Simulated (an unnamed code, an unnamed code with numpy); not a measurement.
Entries from a set of simulations; values are calculated unless marked as measured.

```xyz
5
Lattice="1.508 0.871 5.773 -1.508 0.871 5.773 0.000 -1.741 5.773" Properties=species:S:1:pos:R:3 pbc="T T T" subject="Band extrema and thermoelectric coefficients of Al2O3" method="DFT PBEsol, scalar-relativistic, plane waves, PAW; PAW set soft_1" program="unnamed code and the unnamed code with numpy post-processing" settings_of_one_run="cutoff 600 eV, 9×9×9 k-mesh, fixed occupations, PAW set soft 1" cost="7 runs, 45 s in all on 4 threads of Arm Neoverse V2, shared host (the runs of this entry)" notes="Semilocal functionals usually give gaps that are too small, and light masses that are too light along with them." gap="4.075 eV, direct" valence_band_maximum="Γ" conduction_band_minimum="Γ" electron_masses_m="0.341, 0.341, 0.39" hole_masses_m="0.369, 1.61, 1.61" seebeck_coefficient_at_300_k_p_type_1e19_cm_minus3_x_y_z="303, 303, 297 µV/K"
Al    0.000    0.000   13.978
Al    0.000    0.000    5.312
O     0.000    0.000   16.831
O     0.000    0.000    7.238
O     0.000    0.000    3.352
```

[Launcher and loader lines and one remark on files are left out of these logs.]

[Logs are printed without paths, hosts, clocks, repeated set-up lines and the standing remarks that a program may print on its own settings, such as how far it seeks lower states.]

[Hosts, paths, dates, database ids (printed as entryN), source tags and the programs' standing remarks are cut or masked in the printed files.]
